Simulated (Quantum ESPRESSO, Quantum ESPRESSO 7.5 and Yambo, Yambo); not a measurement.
**Quasiparticle gap of Mg2Si (Fm-3m) in Yambo**

Aim: the G0W0 gap of Mg2Si (Fm-3m) on PBE, step by step.

Main program and level: Quantum ESPRESSO 7.5 and Yambo 5.3.0; PBE and many-body steps on it, plane waves.

## (1) The starting structure

The structure is cubic, space group Fm-3m (No. 225). The conventional cell has a = 6.350 Å, b = 6.350 Å, c = 6.350 Å, α = 90.00°, β = 90.00°, γ = 90.00°. Mg has 4 Si at 2.75 Å nearest. Si has 8 Mg at 2.75 Å nearest. Farther neighbours are not listed.

The cell and positions come from the Crystallography Open Database and are kept as given unless a step says otherwise.

## (2) Ground state

This step: Quantum ESPRESSO 7.5; DFT, PBE, plane waves, norm-conserving pseudopotentials.

The ground-state density comes first.

Input file pw.in:

```
&control
  calculation = 'scf'
  prefix = 'x'
  outdir = 'o'
  pseudo_dir = 'pseudo'
/
&system
  ibrav = 0
  nat = 3
  ntyp = 2
  ecutwfc = 76.0
  nbnd = 17
  force_symmorphic = .true.
/
&electrons
  conv_thr = 1e-10
  electron_maxstep = 80
  mixing_beta = 0.5
/
ATOMIC_SPECIES
  Mg 24.305 Mg.upf
  Si 28.085 Si.upf
CELL_PARAMETERS angstrom
  -0.0000000000 3.1750000000 3.1750000000
  3.1750000000 -0.0000000000 3.1750000000
  3.1750000000 3.1750000000 -0.0000000000
ATOMIC_POSITIONS crystal
  Mg 0.2500000000 0.2500000000 0.2500000000
  Mg 0.7500000000 0.7500000000 0.7500000000
  Si 0.0000000000 0.0000000000 0.0000000000
K_POINTS automatic
  6 6 6 0 0 0
```

On the command line:

```
$ OMP_NUM_THREADS=1 mpirun -n 4 pw.x -nk 4 -in pw.in > pw.out
```

The program printed:

```text
Program PWSCF v.7.5 starts

     This program is part of the open-source Quantum ESPRESSO suite
     for quantum simulation of materials; please cite
         "P. Giannozzi et al., J. Phys.:Condens. Matter 21 395502 (2009);
         "P. Giannozzi et al., J. Phys.:Condens. Matter 29 465901 (2017);
         "P. Giannozzi et al., J. Chem. Phys. 152 154105 (2020);
     in publications or presentations arising from this work. More details at
     Message from routine setup:
     using ibrav=0 with symmetry is DISCOURAGED, use correct ibrav instead

     G-vector sticks info

     bravais-lattice index     =            0
     lattice parameter (alat)  =       8.4851  a.u.
     unit-cell volume          =     431.9742 (a.u.)^3
     number of atoms/cell      =            3
     number of atomic types    =            2
     number of electrons       =        24.00
     number of Kohn-Sham states=           17
     kinetic-energy cutoff     =      76.0000  Ry
     charge density cutoff     =     304.0000  Ry
     scf convergence threshold =      1.0E-10
     mixing beta               =       0.5000
     number of iterations used =            8  plain     mixing
     Exchange-correlation= PBE
                           (   1   4   3   4   0   0   0)

     celldm(1)=   8.485112  celldm(2)=   0.000000  celldm(3)=   0.000000
     celldm(4)=   0.000000  celldm(5)=   0.000000  celldm(6)=   0.000000

     crystal axes: (cart. coord. in units of alat)
               a(1) = (  -0.000000   0.707107   0.707107 )
               a(2) = (   0.707107  -0.000000   0.707107 )
               a(3) = (   0.707107   0.707107  -0.000000 )

     reciprocal axes: (cart. coord. in units 2 pi/alat)
               b(1) = ( -0.707107  0.707107  0.707107 )
               b(2) = (  0.707107 -0.707107  0.707107 )
               b(3) = (  0.707107  0.707107 -0.707107 )
     Pseudo is Norm-conserving, Zval = 10.0
     Generated using ONCVPSP code by D. R. Hamann
     Using radial grid of 1510 points,  4 beta functions with:
     Pseudo is Norm-conserving + core correction, Zval =  4.0
     Generated using ONCVPSP code by D. R. Hamann
     Using radial grid of 1510 points,  6 beta functions with:
     Mg               10.00    24.30500     Mg( 1.00)
     Si                4.00    28.08500     Si( 1.00)

     48 Sym. Ops., with inversion, found

   Cartesian axes

     site n.     atom                  positions (alat units)
         1        Mg     tau(   1) = (   0.3535534   0.3535534   0.3535534  )
         2        Mg     tau(   2) = (   1.0606602   1.0606602   1.0606602  )
         3        Si     tau(   3) = (   0.0000000   0.0000000   0.0000000  )

     number of k points=    16
                       cart. coord. in units 2pi/alat
        k(    1) = (   0.0000000   0.0000000   0.0000000), wk =   0.0092593
        k(    2) = (   0.1178511   0.1178511  -0.1178511), wk =   0.0740741
        k(    3) = (   0.2357023   0.2357023  -0.2357023), wk =   0.0740741
        k(    4) = (  -0.3535534  -0.3535534   0.3535534), wk =   0.0370370
        k(    5) = (   0.2357023   0.0000000  -0.0000000), wk =   0.0555556
        k(    6) = (   0.3535534   0.1178511  -0.1178511), wk =   0.2222222
        k(    7) = (  -0.2357023  -0.4714045   0.4714045), wk =   0.2222222
        k(    8) = (  -0.1178511  -0.3535534   0.3535534), wk =   0.2222222
        k(    9) = (   0.0000000  -0.2357023   0.2357023), wk =   0.1111111
        k(   10) = (   0.4714045   0.0000000  -0.0000000), wk =   0.0555556
     [... 4 further rows ...]
        k(   15) = (  -0.1178511  -0.3535534   0.5892557), wk =   0.2222222
        k(   16) = (  -0.7071068   0.2357023   0.0000000), wk =   0.1111111

     Dense  grid:    38781 G-vectors     FFT dimensions: (  48,  48,  48)

     Initial potential from superposition of free atoms

     starting charge      23.9978, renormalised to      24.0000
     Starting wfcs are   14 randomized atomic wfcs +    3 random wfcs

     per-process dynamical memory:    32.4 Mb

     Self-consistent Calculation

     iteration #  1     ecut=    76.00 Ry     beta= 0.50

     Threshold (ethr) on eigenvalues was too large:
     Diagonalizing with lowered threshold

     total energy              =    -246.05481017 Ry
     estimated scf accuracy    <       0.13670340 Ry

     iteration #  2     ecut=    76.00 Ry     beta= 0.50

     total energy              =    -246.07966411 Ry
     estimated scf accuracy    <       0.00524574 Ry

     iteration #  3     ecut=    76.00 Ry     beta= 0.50

     total energy              =    -246.07978566 Ry
     estimated scf accuracy    <       0.00130017 Ry

     iteration #  4     ecut=    76.00 Ry     beta= 0.50

     total energy              =    -246.07981387 Ry
     estimated scf accuracy    <       0.00001825 Ry

     iteration #  5     ecut=    76.00 Ry     beta= 0.50

     total energy              =    -246.07981792 Ry
     estimated scf accuracy    <       0.00000042 Ry

     iteration #  6     ecut=    76.00 Ry     beta= 0.50

     total energy              =    -246.07981798 Ry
     estimated scf accuracy    <       0.00000012 Ry

     iteration #  7     ecut=    76.00 Ry     beta= 0.50

     total energy              =    -246.07981801 Ry
     estimated scf accuracy    <          4.7E-09 Ry

     iteration #  8     ecut=    76.00 Ry     beta= 0.50

     total energy              =    -246.07981801 Ry
     estimated scf accuracy    <          3.1E-10 Ry

     iteration #  9     ecut=    76.00 Ry     beta= 0.50

     total energy              =    -246.07981801 Ry
     estimated scf accuracy    <          2.1E-10 Ry

     iteration # 10     ecut=    76.00 Ry     beta= 0.50

     End of self-consistent calculation

          k = 0.0000 0.0000 0.0000 (  4909 PWs)   bands (ev):

   -70.1138 -70.1107 -36.8900 -36.8900 -36.8900 -36.8756 -36.8756 -36.8756
    -3.2564   5.8639   5.8639   5.8639   7.7251   8.4277   8.4277   8.4277
    12.3402

          k = 0.1179 0.1179-0.1179 (  4834 PWs)   bands (ev):

   -70.1136 -70.1109 -36.8890 -36.8888 -36.8888 -36.8765 -36.8764 -36.8764
    -3.0084   4.1571   5.6161   5.6161   7.7811   8.8332   8.8332   9.6747
    10.7714

          k = 0.2357 0.2357-0.2357 (  4813 PWs)   bands (ev):

   -70.1130 -70.1115 -36.8865 -36.8863 -36.8863 -36.8789 -36.8789 -36.8789
    -2.3475   2.1103   5.2837   5.2837   7.2990   8.6822   8.6822  11.0727
    11.6509

          k =-0.3536-0.3536 0.3536 (  4850 PWs)   bands (ev):

     [... further k-points ...]

     highest occupied, lowest unoccupied level (ev):     5.8639    6.0666

!    total energy              =    -246.07981801 Ry
     estimated scf accuracy    <          4.1E-12 Ry

     The total energy is the sum of the following terms:
     one-electron contribution =    -192.31397285 Ry
     hartree contribution      =      92.43670466 Ry
     xc contribution           =     -34.81811872 Ry
     ewald contribution        =    -111.38443110 Ry

     convergence has been achieved in  10 iterations

     XML data file, charge density, pseudopotentials, collected wavefunctions

=------------------------------------------------------------------------------=
   JOB DONE.
=------------------------------------------------------------------------------=
```

Elapsed: 6.8 s, on 4 MPI ranks of Arm Neoverse V1, shared host; peak memory 0.29 GiB; 27 s of CPU time.

This step gave:

```
total energy               : -3348.0865 eV
gap                        : 0.2028 eV
k of the valence top       : 0, 0, 0
k of the conduction bottom : 0, -0.5, -0.5
least direct gap           : 1.861 eV
```

The gap is indirect, with the least direct gap 1.66 eV higher.

## (3) Bands along the symmetry lines

The cheap functional maps the bands first; the places of the edges decide which points the dearer methods must see.

Input file pw.in:

```
&control
  calculation = 'bands'
  prefix = 'x'
  outdir = 'o'
  pseudo_dir = 'pseudo'
/
&system
  ibrav = 0
  nat = 3
  ntyp = 2
  ecutwfc = 76.0
  nbnd = 18
  force_symmorphic = .true.
/
&electrons
  conv_thr = 1e-9
  electron_maxstep = 80
  diago_full_acc = .true.
  diago_thr_init = 5e-6
/
ATOMIC_SPECIES
  Mg 24.305 Mg.upf
  Si 28.085 Si.upf
CELL_PARAMETERS angstrom
  -0.0000000000 3.1750000000 3.1750000000
  3.1750000000 -0.0000000000 3.1750000000
  3.1750000000 3.1750000000 -0.0000000000
ATOMIC_POSITIONS crystal
  Mg 0.2500000000 0.2500000000 0.2500000000
  Mg 0.7500000000 0.7500000000 0.7500000000
  Si 0.0000000000 0.0000000000 0.0000000000
K_POINTS crystal
  50
  0.00000000 0.00000000 0.00000000 1
  0.06250000 0.00000000 0.06250000 1
  0.12500000 0.00000000 0.12500000 1
  0.18750000 0.00000000 0.18750000 1
  0.25000000 0.00000000 0.25000000 1
  0.31250000 0.00000000 0.31250000 1
  0.37500000 0.00000000 0.37500000 1
  0.43750000 0.00000000 0.43750000 1
  0.50000000 0.00000000 0.50000000 1
  0.51562500 0.03125000 0.51562500 1
  0.53125000 0.06250000 0.53125000 1
  0.54687500 0.09375000 0.54687500 1
  0.56250000 0.12500000 0.56250000 1
  0.57812500 0.15625000 0.57812500 1
  0.59375000 0.18750000 0.59375000 1
  0.60937500 0.21875000 0.60937500 1
  0.62500000 0.25000000 0.62500000 1
  0.37500000 0.37500000 0.75000000 1
  0.32812500 0.32812500 0.65625000 1
  0.28125000 0.28125000 0.56250000 1
  0.23437500 0.23437500 0.46875000 1
  0.18750000 0.18750000 0.37500000 1
  0.14062500 0.14062500 0.28125000 1
  0.09375000 0.09375000 0.18750000 1
  0.04687500 0.04687500 0.09375000 1
  0.00000000 0.00000000 0.00000000 1
  0.06250000 0.06250000 0.06250000 1
  0.12500000 0.12500000 0.12500000 1
  0.18750000 0.18750000 0.18750000 1
  0.25000000 0.25000000 0.25000000 1
  0.31250000 0.31250000 0.31250000 1
  0.37500000 0.37500000 0.37500000 1
  0.43750000 0.43750000 0.43750000 1
  0.50000000 0.50000000 0.50000000 1
  0.50000000 0.46875000 0.53125000 1
  0.50000000 0.43750000 0.56250000 1
  0.50000000 0.40625000 0.59375000 1
  0.50000000 0.37500000 0.62500000 1
  0.50000000 0.34375000 0.65625000 1
  0.50000000 0.31250000 0.68750000 1
  0.50000000 0.28125000 0.71875000 1
  0.50000000 0.25000000 0.75000000 1
  0.50000000 0.21875000 0.71875000 1
  0.50000000 0.18750000 0.68750000 1
  0.50000000 0.15625000 0.65625000 1
  0.50000000 0.12500000 0.62500000 1
  0.50000000 0.09375000 0.59375000 1
  0.50000000 0.06250000 0.56250000 1
  0.50000000 0.03125000 0.53125000 1
  0.50000000 0.00000000 0.50000000 1
```

The program printed:

```text
[banner, memory and clock lines left out]
Program PWSCF v.7.5 starts

     Atomic positions and unit cell read from directory:
     o/x.save/

     Message from routine setup:
     using ibrav=0 with symmetry is DISCOURAGED, use correct ibrav instead

     G-vector sticks info

     bravais-lattice index     =            0
     lattice parameter (alat)  =       8.4851  a.u.
     unit-cell volume          =     431.9742 (a.u.)^3
     number of atoms/cell      =            3
     number of atomic types    =            2
     number of electrons       =        24.00
     number of Kohn-Sham states=           18
     kinetic-energy cutoff     =      76.0000  Ry
     charge density cutoff     =     304.0000  Ry
     Exchange-correlation= PBE
                           (   1   4   3   4   0   0   0)

     celldm(1)=   8.485112  celldm(2)=   0.000000  celldm(3)=   0.000000
     celldm(4)=   0.000000  celldm(5)=   0.000000  celldm(6)=   0.000000

     crystal axes: (cart. coord. in units of alat)
               a(1) = (  -0.000000   0.707107   0.707107 )
               a(2) = (   0.707107  -0.000000   0.707107 )
               a(3) = (   0.707107   0.707107  -0.000000 )

     reciprocal axes: (cart. coord. in units 2 pi/alat)
               b(1) = ( -0.707107  0.707107  0.707107 )
               b(2) = (  0.707107 -0.707107  0.707107 )
               b(3) = (  0.707107  0.707107 -0.707107 )
     Pseudo is Norm-conserving, Zval = 10.0
     Generated using ONCVPSP code by D. R. Hamann
     Using radial grid of 1510 points,  4 beta functions with:
     Pseudo is Norm-conserving + core correction, Zval =  4.0
     Generated using ONCVPSP code by D. R. Hamann
     Using radial grid of 1510 points,  6 beta functions with:
     Mg               10.00    24.30500     Mg( 1.00)
     Si                4.00    28.08500     Si( 1.00)

     48 Sym. Ops., with inversion, found

   Cartesian axes

     site n.     atom                  positions (alat units)
         1        Mg     tau(   1) = (   0.3535534   0.3535534   0.3535534  )
         2        Mg     tau(   2) = (   1.0606602   1.0606602   1.0606602  )
         3        Si     tau(   3) = (   0.0000000   0.0000000   0.0000000  )

     number of k points=    50
                       cart. coord. in units 2pi/alat
        k(    1) = (   0.0000000   0.0000000   0.0000000), wk =   0.0400000
        k(    2) = (   0.0000000   0.0883883   0.0000000), wk =   0.0400000
        k(    3) = (   0.0000000   0.1767767   0.0000000), wk =   0.0400000
[...]
[... 38 further rows ...]
        k(   49) = (   0.0441942   0.7071068   0.0000000), wk =   0.0400000
        k(   50) = (   0.0000000   0.7071068   0.0000000), wk =   0.0400000

     Dense  grid:    38781 G-vectors     FFT dimensions: (  48,  48,  48)

     The potential is recalculated from file :
     o/x.save/charge-density

     Starting wfcs are   14 randomized atomic wfcs +    4 random wfcs

     Band Structure Calculation

     End of band structure calculation

          k = 0.0000 0.0000 0.0000 (  4909 PWs)   bands (ev):

   -70.1138 -70.1107 -36.8900 -36.8900 -36.8900 -36.8756 -36.8756 -36.8756
    -3.2564   5.8639   5.8639   5.8639   7.7251   8.4277   8.4277   8.4277
    11.5363  11.5363

          k = 0.0000 0.0884 0.0000 (  4865 PWs)   bands (ev):

   -70.1138 -70.1108 -36.8900 -36.8900 -36.8890 -36.8761 -36.8755 -36.8755
[...]
10.9482  11.5931

          k = 0.0000 0.1768 0.0000 (  4841 PWs)   bands (ev):

[...]
10.1448  11.7634

          k =-0.0000 0.2652 0.0000 (  4837 PWs)   bands (ev):

[...]
k = 0.0000 0.4419-0.0000 (  4829 PWs)   bands (ev):

[...]
k =-0.0000 0.5303 0.0000 (  4840 PWs)   bands (ev):

[...]
k = 0.0000 0.6187-0.0000 (  4828 PWs)   bands (ev):

[...]
k = 0.4640 0.4640-0.0000 (  4826 PWs)   bands (ev):

[...]
k = 0.3315 0.3315-0.0000 (  4828 PWs)   bands (ev):

[...]
k = 0.3094 0.7071-0.0000 (  4838 PWs)   bands (ev):

[...]
k = 0.2210 0.7071-0.0000 (  4836 PWs)   bands (ev):

[...]
k = 0.1768 0.7071-0.0000 (  4840 PWs)   bands (ev):

[...]
k = 0.0442 0.7071 0.0000 (  4834 PWs)   bands (ev):

[...]
13.8208  14.2761

          k = 0.0000 0.7071 0.0000 (  4824 PWs)   bands (ev):

   -70.1128 -70.1118 -36.8937 -36.8915 -36.8915 -36.8738 -36.8738 -36.8723
    -1.2661   1.4251   3.9164   3.9164   6.0666   6.2711  13.8012  13.8012
    14.2737  14.2737

     XML data file, pseudopotentials, collected wavefunctions
```

Run time: 6.1 s. Hardware: 4 MPI ranks; peak memory 0.24 GiB.

Numbers from this step:

```
gap                        : 0.2027 eV
k of the valence top       : 0, 0, 0
k of the conduction bottom : 0.5, 0, 0.5
least direct gap           : 1.861 eV
```

The gap is 0.203 eV, as in the run before at this level.

Electronic bands along the path, in eV, zero at the top of the highest filled band:

| point | band 9 | band 10 | band 11 | band 12 | band 13 | band 14 | band 15 | band 16 |
| --- | --- | --- | --- | --- | --- | --- | --- | --- |
| Γ | -9.12 | 0.00 | 0.00 | 0.00 | 1.86 | 2.56 | 2.56 | 2.56 |
| halfway | -8.39 | -2.42 | -1.26 | -1.26 | 1.22 | 1.79 | 4.80 | 4.80 |
| X | -7.13 | -4.44 | -1.95 | -1.95 | 0.20 | 0.41 | 7.94 | 7.94 |
| halfway | -7.12 | -4.33 | -2.60 | -1.87 | 0.39 | 1.26 | 7.04 | 7.29 |
| U | -7.15 | -4.01 | -3.44 | -1.63 | 0.70 | 2.98 | 5.86 | 6.08 |
| jump to K | -7.15 | -4.01 | -3.44 | -1.63 | 0.70 | 2.98 | 5.86 | 6.08 |
| halfway | -8.32 | -2.90 | -1.97 | -0.39 | 2.37 | 3.38 | 3.46 | 3.79 |
| Γ | -9.12 | 0.00 | 0.00 | 0.00 | 1.86 | 2.56 | 2.56 | 2.56 |
| halfway | -8.58 | -2.79 | -0.43 | -0.43 | 1.65 | 3.02 | 3.02 | 4.82 |
| L | -7.69 | -4.76 | -0.70 | -0.70 | 1.25 | 2.55 | 2.55 | 5.01 |
| halfway | -7.43 | -4.38 | -2.49 | -1.47 | 2.16 | 2.40 | 4.51 | 5.07 |
| W | -7.08 | -3.60 | -3.60 | -2.66 | 2.67 | 3.57 | 3.57 | 3.90 |
| halfway | -7.11 | -4.23 | -2.66 | -2.37 | 1.17 | 1.50 | 5.87 | 6.01 |
| X | -7.13 | -4.44 | -1.95 | -1.95 | 0.20 | 0.41 | 7.94 | 7.94 |

The electronic bands as a text plot (rows in eV, shown from -8.0 to 3.9 only):

```
    3.7 |                     +++++++                +   ++
    3.2 |  ++             +     +++      ++++       +   ++ +
    2.7 |+++++           +       ++++++++++  +++++++   + ++++
    2.2 | +++                 +++  +++  +++         +++++   +
    1.7 |+   +++        +   ++        ++   ++++   +++        +
    1.2 |     ++++     +   +                   +++           ++
    0.7 |       +++++ +  ++                                   +++
    0.2 |*         ++++++            ****                       +
   -0.3 | ***                   ******  *****
   -0.8 |  ***              ****   **        ********
   -1.3 |     **           *     ****    **         ***
   -1.8 |    *  ***********     *          *         * *        *
   -2.3 |     **      *          **                   * **   ***
   -2.8 |              **     ***           *          *  ****
   -3.3 |       **       ** ****                        ** **
   -3.8 |         *       ****               **         *****
   -4.3 |          *******                     *      **     ****
   -4.8 |                                       ******
   -5.3 |
   -5.8 |
   -6.3 |
   -6.8 |
   -7.3 |          *********                          ***********
   -7.8 |         *         ****                ******
         Γ           X  U|K            Γ         L        W     X
```

(Part 1 of 3 ends here.)

[Paths, hosts, dates, memory and timing lines, banners, echoed tables and standing remarks are left out of the program output.]

[Logs are printed without paths, hosts, clocks, repeated set-up lines and the standing remarks that a program may print on its own settings, such as how far it seeks lower states.]

[Runs of the session that timed out or met a known fault of the program may be left out.]

[Hosts, paths, dates, database ids (printed as entryN), source tags and the programs' standing remarks are cut or masked in the printed files.]
